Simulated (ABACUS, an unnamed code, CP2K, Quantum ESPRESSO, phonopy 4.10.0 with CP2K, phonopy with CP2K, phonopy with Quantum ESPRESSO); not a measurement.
# CdS (Hawleyite): modes at Γ in several programs, part 2 of 2

Is this structure of CdS (Hawleyite) stable at the zone centre, and do the programs agree?

Quantum ESPRESSO 7.5; DFT PBE, scalar-relativistic, plane waves, JTH PAW pseudopotentials (first level; the others are named where they enter).

So far. Step 5 (Force constants by phonopy, Quantum ESPRESSO PBE (own …): The lowest optical mode at Γ lies at 216 cm⁻¹. Step 7 (Displaced cells, CP2K PBE DZVP-MOLOPT-SR-GTH): The largest force component is 0.100 eV/Å.

### Step 8. From forces to phonons, CP2K PBE DZVP-MOLOPT-SR-GTH

Level of this step: DFT PBE, Gaussian and plane waves, DZVP-MOLOPT-SR-GTH basis, GTH pseudopotentials (phonopy 4.10.0 with CP2K).

File phonons.py:

```python
import numpy as np
import phonopy

ph = phonopy.load('phonopy_disp.yaml', produce_fc=False, is_nac=False)
f = np.load('forces.npy')
ph.forces = f - f.mean(axis=1, keepdims=True)
ph.produce_force_constants()
ph.symmetrize_force_constants()
ph.run_qpoints([[0, 0, 0]])
print('THz', np.round(ph.qpoints.frequencies[0], 3))
ph.set_irreps([0, 0, 0], degeneracy_tolerance=0.05)
ph.show_irreps()
```

The run is started by

```
$ python phonons.py
```

The program printed:

```text
THz [-0.    -0.     0.     6.783  6.783  6.783]

-------------------------------
  Irreducible representations
-------------------------------
q-point: [0. 0. 0.]
Point group: -43m
Point group at q-point: -43m

Original rotation matrices:

     1         2         3         4         5         6
 --------  --------  --------  --------  --------  --------
  1  0  0  -1 -1 -1   0  1  0   0  0  1   0  0  1   1  0  0
  0  1  0   0  0  1   1  0  0  -1 -1 -1  -1 -1 -1   0  1  0
  0  0  1   1  0  0  -1 -1 -1   0  1  0   1  0  0  -1 -1 -1

     7         8         9        10        11        12
 --------  --------  --------  --------  --------  --------
 -1 -1 -1   0  1  0   0  0  1   1  0  0  -1 -1 -1   0  1  0
  0  0  1   1  0  0   0  1  0   0  0  1   1  0  0  -1 -1 -1
  0  1  0   0  0  1  -1 -1 -1   0  1  0   0  0  1   1  0  0

    13        14        15        16        17        18
 --------  --------  --------  --------  --------  --------
  1  0  0  -1 -1 -1   0  1  0   0  0  1  -1 -1 -1   0  1  0
 -1 -1 -1   0  1  0   0  0  1   1  0  0   0  1  0   0  0  1
  0  1  0   0  0  1   1  0  0  -1 -1 -1   1  0  0  -1 -1 -1

    19        20        21        22        23        24
 --------  --------  --------  --------  --------  --------
  0  0  1   1  0  0   0  1  0   0  0  1   1  0  0  -1 -1 -1
  1  0  0  -1 -1 -1  -1 -1 -1   0  1  0   0  0  1   1  0  0
  0  1  0   0  0  1   0  0  1   1  0  0  -1 -1 -1   0  1  0

Transformation matrix:

-0.500  0.000 -0.500
 0.000  0.500  0.500
 0.500  0.500 -0.000

Rotation matrices after transformation matrix:

     E        S4        C2        S4        C2        sgd
 --------  --------  --------  --------  --------  --------
  1  0  0   0  1  0  -1  0  0   0 -1  0   1  0  0   0  1  0
  0  1  0  -1  0  0   0 -1  0   1  0  0   0 -1  0   1  0  0
  0  0  1   0  0 -1   0  0  1   0  0 -1   0  0 -1   0  0  1

    C2        sgd       C3        sgd       C3        S4
 --------  --------  --------  --------  --------  --------
 -1  0  0   0 -1  0   0  0  1   0  0 -1   0  0  1   0  0 -1
  0  1  0  -1  0  0   1  0  0   0  1  0  -1  0  0   0 -1  0
  0  0 -1   0  0  1   0  1  0  -1  0  0   0 -1  0   1  0  0

    C3        sgd       C3        S4        C3        S4
 --------  --------  --------  --------  --------  --------
  0  0 -1   0  0  1   0  0 -1   0  0  1   0  1  0  -1  0  0
  1  0  0   0  1  0  -1  0  0   0 -1  0   0  0  1   0  0 -1
  0 -1  0   1  0  0   0  1  0  -1  0  0   1  0  0   0  1  0

    C3        sgd       C3        sgd       C3        S4
 --------  --------  --------  --------  --------  --------
  0 -1  0   1  0  0   0 -1  0   1  0  0   0  1  0  -1  0  0
  0  0  1   0  0 -1   0  0 -1   0  0  1   0  0 -1   0  0  1
 -1  0  0   0 -1  0   1  0  0   0  1  0  -1  0  0   0 -1  0

Character table:

  1 (  -0.000): T2
    ( 3,   0.0) ( 1, 180.0) ( 1, 180.0) ( 1, 180.0) ( 1, 180.0) ( 1,   0.0)
    ( 1, 180.0) ( 1,   0.0) ( 0,   0.0) ( 1,   0.0) ( 0,   0.0) ( 1, 180.0)
    ( 0,   0.0) ( 1,   0.0) ( 0,   0.0) ( 1, 180.0) ( 0,   0.0) ( 1, 180.0)
    ( 0,   0.0) ( 1,   0.0) ( 0,   0.0) ( 1,   0.0) ( 0,   0.0) ( 1, 180.0)

  4 (   6.783): T2
    ( 3,   0.0) ( 1, 180.0) ( 1, 180.0) ( 1, 180.0) ( 1, 180.0) ( 1,   0.0)
    ( 1, 180.0) ( 1,   0.0) ( 0,   0.0) ( 1,   0.0) ( 0,   0.0) ( 1, 180.0)
    ( 0,   0.0) ( 1,   0.0) ( 0,   0.0) ( 1, 180.0) ( 0,   0.0) ( 1, 180.0)
    ( 0,   0.0) ( 1,   0.0) ( 0,   0.0) ( 1,   0.0) ( 0,   0.0) ( 1, 180.0)
```

Worked out from the results:

* highest optical zone-centre mode (no LO-TO term): 226.2 cm⁻¹
* lowest optical zone-centre mode: 226.2 cm⁻¹

No LO-TO term; unit eigenvectors of the mass-weighted matrix. The modes at Γ (shares of kinetic energy by element, %):

```csv
mode,frequency (cm⁻¹),symmetry,Cd %,S %
1,0.0,T2,78,22
2,0.0,T2,78,22
3,0.0,T2,78,22
4,226.2,T2,22,78
5,226.2,T2,22,78
6,226.2,T2,22,78
```

The highest optical mode goes from 216 cm⁻¹ in the first level to 226 cm⁻¹ in the same cell.

### Step 9. The two compared: Quantum ESPRESSO PBE JTH PAW 40 (own cell) and CP2K PBE DZVP-MOLOPT-SR-GTH 800

Both runs label their modes, so like is set beside like.

Numbers from this step:

| Property | Result |
| --- | --- |
| root-mean-square difference | 9.78 cm⁻¹ |
| largest difference | 9.78 cm⁻¹ |

Optical modes, paired by symmetry label. Frequencies side by side, by row:

```csv
q (reciprocal lattice),mode,Quantum ESPRESSO PBE JTH PAW 40 (own cell) (cm⁻¹),CP2K PBE DZVP-MOLOPT-SR-GTH 800 (cm⁻¹)
0 0 0,4,216.5,226.2
0 0 0,5,216.5,226.2
0 0 0,6,216.5,226.2
```

The largest difference on the solved modes is 9.8 cm⁻¹, 4.5 % of the first level's highest frequency, on a mode that goes from 216 to 226 cm⁻¹.

### Step 10. Forces on displaced atoms: too few iterations

One setting is spoiled on purpose, to see what the program and the frequencies make of it.

This step: DFT PBE, scalar-relativistic, plane waves, PseudoDojo norm-conserving pseudopotentials (ABACUS 3.10.1).

File forces.py:

```python
import os
import numpy as np
from ase.io import read, write
import re
import subprocess
from ase.calculators.calculator import Calculator, all_changes
from ase.data import atomic_masses, atomic_numbers
from ase.units import Bohr, GPa
from glob import glob

INPUT = """INPUT_PARAMETERS
calculation scf
basis_type pw
dft_functional pbe
ecutwfc 94.0
pseudo_dir ../pseudo
smearing_method gauss
smearing_sigma 0.002
scf_thr 1e-10
scf_nmax 4
mixing_type broyden
mixing_beta 0.5
symmetry 1
cal_force 1
cal_stress 0
"""
KPT = "K_POINTS\n0\nGamma\n8 8 8 0 0 0\n"


class Abacus(Calculator):
    implemented_properties = ['energy', 'free_energy', 'forces', 'stress']

    def calculate(self, atoms=None, properties=None, system_changes=all_changes):
        super().calculate(atoms, properties, system_changes)
        a, d = self.atoms, self.directory
        elements = list(dict.fromkeys(a.symbols))
        stru = 'ATOMIC_SPECIES\n' + ''.join(f'{e} {atomic_masses[atomic_numbers[e]]:.4f} {e}.upf\n' for e in elements)
        stru += f'\nLATTICE_CONSTANT\n{1 / Bohr:.10f}\n\nLATTICE_VECTORS\n' + ''.join('%.10f %.10f %.10f\n' % tuple(v) for v in a.cell)
        stru += '\nATOMIC_POSITIONS\nDirect\n'
        for e in elements:
            x = a.get_scaled_positions(wrap=False)[a.symbols == e]
            stru += f'\n{e}\n0.0\n{len(x)}\n' + ''.join('%.10f %.10f %.10f 1 1 1\n' % tuple(v) for v in x)
        os.makedirs(d, exist_ok=True)
        for name, text in (('INPUT', INPUT), ('KPT', KPT), ('STRU', stru)):
            open(f'{d}/{name}', 'w').write(text)
        subprocess.run('abacus > abacus.out', shell=True, cwd=d, check=True)
        log = open(f'{d}/OUT.ABACUS/running_scf.log').read()
        if 'convergence has not been achieved' in log:
            raise RuntimeError('SCF not converged')
        rows = lambda head, n, k: np.array([l.split()[-3:] for l in log.split(head)[-1].split('\n') if len(l.split()) == k and re.search(r'\d\.\d', l)][:n], float)
        self.results['energy'] = self.results['free_energy'] = float(re.findall(r'!FINAL_ETOT_IS\s+(\S+)', log)[-1])
        self.results['forces'] = rows('TOTAL-FORCE (eV/Angstrom)', len(a), 4)
        if 'TOTAL-STRESS' in log:
            self.results['stress'] = -rows('TOTAL-STRESS (KBAR)', 3, 3).flat[[0, 4, 8, 5, 2, 1]] * 0.1 * GPa


def calculator(label):
    return Abacus(directory=label)

forces = []
for name in sorted(glob('POSCAR-*')):
    atoms = read(name, format='vasp')
    atoms.calc = calculator(name.replace('POSCAR', 'disp'))
    forces.append(atoms.get_forces())
    print(name, 'energy', round(atoms.get_potential_energy(), 6), 'eV  largest force', round(float(abs(forces[-1]).max()), 5), 'eV/A', flush=True)
np.save('forces.npy', np.array(forces))
```

File POSCAR:

```
Cd S 
 1.0000000000000000
    -2.9615245999999997    0.0000000000000000    2.9615245999999997
     0.0000000000000000    2.9615245999999975    2.9615245999999988
    -2.9615245999999997    2.9615245999999984    0.0000000000000000
 Cd  S  
   1   1
Direct
 -0.0000000000000000  0.0000000000000000  0.0000000000000000
  0.2500000000000000  0.2500000000000000  0.2500000000000001
```

File displace.py:

```python
import phonopy
from phonopy.interface.calculator import read_crystal_structure, write_supercells_with_displacements

cell, info = read_crystal_structure('POSCAR', interface_mode='vasp')
ph = phonopy.Phonopy(cell, supercell_matrix=[1, 1, 1], primitive_matrix='P')
ph.generate_displacements(distance=0.03)
write_supercells_with_displacements('vasp', ph.supercell, ph.supercells_with_displacements)
ph.save('phonopy_disp.yaml')
print(len(ph.supercells_with_displacements), 'displaced supercells of', len(ph.supercell), 'atoms')
```

The run is started by

```
$ python displace.py
$ OMP_NUM_THREADS=2 python forces.py
```

The program printed:

```text
Info: Local MPI proc number: 1,OpenMP thread number: 2,Total thread number: 2,Local thread limit: 96
RuntimeError: SCF not converged
```

The run stopped without converging: “RuntimeError”.

The fault: too few iterations.

The loop was cut before its tolerance; more steps or better mixing are needed.

### Step 11. The ladder

Results are set side by side.

Optical modes at the zone centre, no LO-TO term. Levels:

```csv
level,volume (Å³/atom),highest (cm⁻¹),median (cm⁻¹),lowest optical (cm⁻¹),imaginary modes
Quantum ESPRESSO PBE JTH PAW 40 (own cell),25.97,216.5,216.5,216.5,0
CP2K PBE DZVP-MOLOPT-SR-GTH 800,25.97,226.2,226.2,226.2,0
```

The highest mode spans 216.5 to 226.2 cm⁻¹ over the rows.

### Step 12. Outcome

| Item | Value |
| --- | --- |
| space group after relaxation | F-43m |
| highest and lowest optical mode, Quantum ESPRESSO PBE JTH PAW 40 (own cell) | 216 and 216 cm⁻¹ |
| highest and lowest optical mode, CP2K PBE DZVP-MOLOPT-SR-GTH 800 | 226 and 226 cm⁻¹ |
| highest optical zone-centre mode (no LO-TO term) (first level) | 216.5 cm⁻¹ |

With Quantum ESPRESSO PBE the optical modes of CdS (Hawleyite) at the zone centre lie at 216 cm⁻¹, so it is stable at Γ. Without the LO-TO term the highest polar mode is the transverse one. In the first level's cell, CP2K PBE DZVP-MOLOPT-SR-GTH 800 misses Quantum ESPRESSO PBE JTH PAW 40 by 4.5 % of its highest frequency (root mean square). No phonons were obtained from ABACUS PBE. No row of the table has an imaginary mode at the zone centre; other wavevectors were not solved. No LO-TO term was added to the displaced-cell results, so polar modes near Γ lack their splitting. These are harmonic frequencies at zero temperature: anharmonic shifts and linewidths and thermal expansion are left out.

[Host names and launcher messages were left out of these logs when they were recorded.]

[Logs are printed without paths, hosts, clocks, repeated set-up lines and the standing remarks that a program may print on its own settings, such as how far it seeks lower states.]

[Hosts, paths, dates, database ids (printed as entryN), source tags and the programs' standing remarks are cut or masked in the printed files.]
